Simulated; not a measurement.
# Mg_Sc (0) in a 56-atom cell of MgSc2S4 (Fd-3m), part 3 of 3

One charge state (0) of a antisite in MgSc2S4 (Fd-3m), run in a cell of 56 host atoms with 1 Sc taken out and 1 Mg put in.

Plane-wave PAW DFT, PBEsol; relaxation and single points of a defect supercell.

So far: The structure; Relaxation, PBEsol; Single point.

## (4) One more run at this charge

Level of this step: plane-wave PAW DFT, PBEsol; relaxation of a defect supercell at fixed charge, one choice changed.

The first relaxation is repeated from another random start, with a change in its input.

q0_M1.try0/input.yaml reads:

```yaml
crystal:
  lattice:
    - [10.58071308, 0.0, 0.0]
    - [0.0, 10.58071308, 0.0]
    - [0.0, 0.0, 10.58071308]
  atoms:
    - { symbol: Mg, position: [0.0, 0.0, 0.0] }
    - { symbol: Mg, position: [0.0, 0.5, 0.5] }
[... 8 atom lines left out ...]
    - { symbol: Sc, position: [0.625, 0.125, 0.125] }
    - { symbol: Sc, position: [0.625, 0.625, 0.625] }
    - { symbol: Sc, position: [0.375, 0.375, 0.625] }
[... 4 atom lines left out ...]
    - { symbol: Sc, position: [0.375, 0.625, 0.375] }
    - { symbol: Sc, position: [0.875, 0.125, 0.375] }
[... 3 atom lines left out ...]
    - { symbol: Mg, position: [0.625, 0.375, 0.375] }
[... 7 atom lines left out ...]
    - { symbol: S, position: [0.86691722, 0.36691722, 0.36691722] }
[... 8 atom lines left out ...]
    - { symbol: S, position: [0.61691722, 0.61691722, 0.38308278] }
    - { symbol: S, position: [0.38308278, 0.38308278, 0.38308278] }
[... 5 atom lines left out ...]
    - { symbol: S, position: [0.63308278, 0.36691722, 0.13308278] }
[... 3 atom lines left out ...]
    - { symbol: S, position: [0.63308278, 0.13308278, 0.36691722] }
[... 3 atom lines left out ...]
    - { symbol: S, position: [0.61691722, 0.38308278, 0.61691722] }
    - { symbol: S, position: [0.61691722, 0.88308278, 0.11691722] }
  host:
    repeats: [1, 1, 1]
    atoms:
      - { symbol: Mg, position: [0.0, 0.0, 0.0] }
      - { symbol: Mg, position: [0.0, 0.5, 0.5] }
      # ... 54 more atoms of the perfect host
basis:
  ecutwfc: 420
  xc_grid: 2
hamiltonian:
  xc: pbesol
kpoints:
  mp_grid: { grid: [1, 1, 1], shift: [0.25, 0.25, 0.25] }
magnetization:
  spin_polarized: true
  initial_magnetization: 1
  spin_locking: { lock_magnetization: hard }
scf:
  occupations: { method: fixed }
  max_iter: 80
output:
  forces: true
  charged_corrections:
    epsilon: 6.61
    static_epsilon: 15.67
    defect_position: [0.625, 0.375, 0.375]
relax:
  f_tol: 0.02
  max_steps: 40
  random_displacement: { amplitude: 0.2, seed: 7359 }
```

The run is started by

```console
> dft run input.yaml --threads 4 --pin off --max-ram 7536MiB --backend cpu --events-out ev --progress --plain --runs-dir out
```

Numbers of over 12 decimals in the logs are rounded to 6 here.

Output:

```text
[...]
Crystal: 56 atoms, lattice volume = 1184.527 Å³
Basis set: ecut = 420 eV, 23031 PW (Γ), exchange–correlation on 144×144×144 points (8 copies of the dense FFT grid, shifted against one another)
Bands: 280, of which v1, the nominal top of the filled ones, is band 224 counted from 1 (223 counted from 0)
Symmetry: 1 space group operations
k-points: 1
[...]
Starting moments: Σ|m| = 1 μB on 56 of 56 sites
[...]
SCF iter   1: F=—  HF=-77296.540883 eV  |F-HF|=—  |Δ(HF+E_count)|=         —  Δρ=2.17e-2 (↑2.07e-2 ↓2.17e-2)  dr2=4.90e1  dr2_m=3.41e-2  M=1.000 μB ∫|m|=1.011 μB  β_m=0.30  ethr=3.10e-3  ⟨swp⟩=4.0  Hψ=1695  notcnv=0  defer=106
[...]
SCF iter  10: F=-77286.633618 eV  HF=-77286.633619 eV  |F-HF|=4.13e-7  |Δ(HF+E_count)|=   6.14e-6  Δρ=6.07e-6 (↑4.66e-6 ↓6.07e-6)  dr2=2.41e-6  dr2_m=3.47e-8  M=1.000 μB ∫|m|=1.097 μB  ethr=2.24e-9  ⟨swp⟩=3.0  Hψ=1410  notcnv=0
SCF 1 converged in 10 iterations: F = -77286.633618 eV  dr2 = 2.41e-6
[...]
relax step   1: F+E_penalty+E_count = -77286.63361836 eV  Δ(F+E_penalty+E_count) = +0.000e0 eV  max|allowed force component| = 3.498e0 eV/Å  Δτ_max = 0.0000 Å  (10 SCF iters, dr2 threshold 1.00e-5 eV, accepted)
[...]
relax step   2: F+E_penalty+E_count = -77292.82709604 eV  Δ(F+E_penalty+E_count) = -6.193e0 eV  max|allowed force component| = 1.232e0 eV/Å  Δτ_max = 0.1985 Å  (6 SCF iters, dr2 threshold 1.00e-4 eV, accepted)
[...]
relax step   5: F+E_penalty+E_count = -77294.58508227 eV  Δ(F+E_penalty+E_count) = -9.481e-3 eV  max|allowed force component| = 2.272e-2 eV/Å  Δτ_max = 0.0250 Å  (8 SCF iters, accepted)
[...]
relax step   6: F+E_penalty+E_count = -77294.58612511 eV  Δ(F+E_penalty+E_count) = -1.043e-3 eV  max|allowed force component| = 1.073e-2 eV/Å  Δτ_max = 0.0079 Å  (8 SCF iters, accepted)
NSCF: frozen V_eff on 1 k-points
[...]
SCF converged after 8 iterations
[...]
Magnetization: 1.0000 μB (224.0000 up, 223.0000 down)
Absolute magnetization: 1.1128 μB (∫|ρ↑−ρ↓|, with the PAW one-centre terms)
[...]
Per-site moments (μB) at R_I (Å): [(0.000719284, 1.005171), (0.000421235, 0.995879), (0.00045464, 0.994606), [... 53 left out ...]
Free energy (F): -77294.586125 eV
[...]
Internal energy: -77294.586125 eV  (E = F + TS)
E sigma→0 (E₀):  -77294.586125 eV
Fermi energy:    5.698664 (↑ 5.683517, ↓ 5.698664) eV
[...]
--- Forces (eV/Å), atoms counted from 1 ---
  atom   1  Mg     0.00252245    -0.00392420     0.00194800
  atom   2  Mg     0.00154005     0.00068244     0.00183583
  [... 8 atoms left out ...]
  atom  11  Sc    -0.00168218     0.00168573     0.00374564
  [... 1 atom left out ...]
  atom  13  Sc     0.00308713    -0.00020975    -0.00378556
  [... 4 atoms left out ...]
  atom  18  Sc     0.00121870     0.00031057    -0.00377532
  [... 4 atoms left out ...]
  atom  23  Mg     0.00231476     0.00154289     0.00008333
  [... 7 atoms left out ...]
  atom  31  S     -0.00050581    -0.00169427     0.00170911
  [... 8 atoms left out ...]
  atom  40  S     -0.00228156    -0.00452468     0.00009937
  atom  41  S      0.00054680     0.00237348     0.00145314
  [... 5 atoms left out ...]
  atom  47  S     -0.00559011     0.00508002    -0.00657863
  [... 3 atoms left out ...]
  atom  51  S      0.00179214     0.00633713    -0.00567872
  [... 3 atoms left out ...]
  atom  55  S      0.00502486    -0.01073026     0.00640372
  [... 1 atom left out ...]
  max |Σ_I F_I| component: 2.08e-5 eV/Å
--- Band table (eV) ---
[...]
--- Relaxed structure (6 steps of the walk, 5 accepted, 0 SCFs on fresh bases) ---
  F+E_penalty+E_count = -77294.58612511 eV   max|allowed force component| = 1.073e-2 eV/Å
  atoms:
    - { symbol: Mg, position: [-0.002166, -0.000423, -0.001415] }
    - { symbol: Mg, position: [-0.001940, 0.497831, 0.496901] }
[...]
- { symbol: Sc, position: [0.622608, 0.126173, 0.125050] }
    [... 1 atom left out ...]
    - { symbol: Sc, position: [0.374935, 0.373935, 0.621497] }
[...]
- { symbol: Sc, position: [0.375100, 0.622441, 0.372761] }
[...]
- { symbol: Mg, position: [0.622891, 0.374153, 0.373285] }
[...]
- { symbol: S, position: [0.867868, 0.365469, 0.364258] }
    [... 8 atoms left out ...]
    - { symbol: S, position: [0.614527, 0.618185, 0.381819] }
    - { symbol: S, position: [0.378027, 0.383051, 0.382128] }
    [... 5 atoms left out ...]
    - { symbol: S, position: [0.631602, 0.365508, 0.130052] }
    [... 3 atoms left out ...]
    - { symbol: S, position: [0.631523, 0.130229, 0.364688] }
    [... 3 atoms left out ...]
    - { symbol: S, position: [0.614295, 0.383110, 0.616491] }
    [... 1 atom left out ...]
```

It took 3.2 min on 4 threads of Arm Neoverse V2, shared host; peak memory 3.2 GiB.

The change under test: another random start. Keys that steer the run, such as step limits, occupations and the start, can differ too, as the input shows.

The steps of the relaxation:

| step | energy less that of the first step (eV) | largest force component (eV/Å) |
| --- | --- | --- |
| 1 | 0.0000 | 3.4984 |
| 2 | -6.1935 | 1.2321 |
| 3 | -7.9420 | 0.0628 |
| 4 | -7.9359 | 0.2024 |
| 5 | -7.9515 | 0.0227 |
| 6 | -7.9525 | 0.0107 |

Relaxation step 4 was tried and not accepted.

The atoms that moved most (Å, from the sites as typed, ahead of the random displacement, the mean shift of all atoms taken out):

| atom | dx | dy | dz | length |
| --- | --- | --- | --- | --- |
| S41 | -0.032 | 0.007 | 0.009 | 0.034 |
| S31 | 0.032 | -0.008 | -0.009 | 0.034 |
| Sc18 | 0.023 | -0.019 | -0.005 | 0.030 |
| Sc19 | -0.021 | 0.019 | 0.005 | 0.029 |
| Sc15 | -0.021 | 0.005 | 0.018 | 0.029 |
| Sc11 | -0.004 | 0.020 | 0.019 | 0.028 |
| Sc12 | 0.005 | -0.020 | -0.019 | 0.028 |
| Sc13 | 0.021 | -0.004 | -0.018 | 0.028 |

With the change (another random start) the relaxation ends 0.000 eV above the first, level with it.

## (5) Outcome

```
charge                                                                 : 0
total moment                                                           : 1.00 μB, locked in the input
energy gained in the first finished relaxation of this state as set up : 0.61 eV, from the randomly displaced start
largest displacement from the ideal sites                              : 0.03 Å
neighbours of Mg23                                                     : S 2.58, S 2.58, S 2.58, S 2.58, S 2.59, S 2.59 Å
move of Mg23 off its site                                              : 0.00 Å
states at the filling edge                                             : filled in part
```

**Reading.** At charge 0 the cell relaxes by 0.61 eV from its start (a figure that depends in part on that start) in its first finished relaxation; after the last one (PBEsol) atoms stand up to 0.03 Å from the ideal sites. place-levels (PBEsol) holds charge 0 at 1 μB, and puts (0/−1) at 0.01 eV above the valence top, with a gap of 1.46 eV. The energy fell by 0.613 eV from the randomly displaced start; against the sites as typed, Sc15 ends farthest off, by 0.03 Å, once the mean shift is taken out. Under PBEsol at a 2×2×2 shifted mesh, some levels at the filling edge are filled in part, under a smearing of 0.01 eV. Under PBEsol the spin or a carrier reads as spread out; as far as it is, those hyperfine couplings shrink as the cell grows and aren't those of a centre alone. With the change (another random start) the relaxation ends 0.000 eV above the first, level with it. Limits: PBEsol makes the gap too small and tends to spread out bound carriers.

[Logs are printed without paths, hosts, clocks, repeated set-up lines and the standing remarks that a program may print on its own settings, such as how far it seeks lower states.]

[Hosts, paths, dates, database ids (printed as entryN), source tags and the programs' standing remarks are cut or masked in the printed files.]

[A defect's name tells the site on which it was built; relaxed atoms can leave that site.]

[For some hosts the program warned that the k-mesh of the response run may be too coarse for force constants and the static dielectric constant; such warnings are not shown here.]
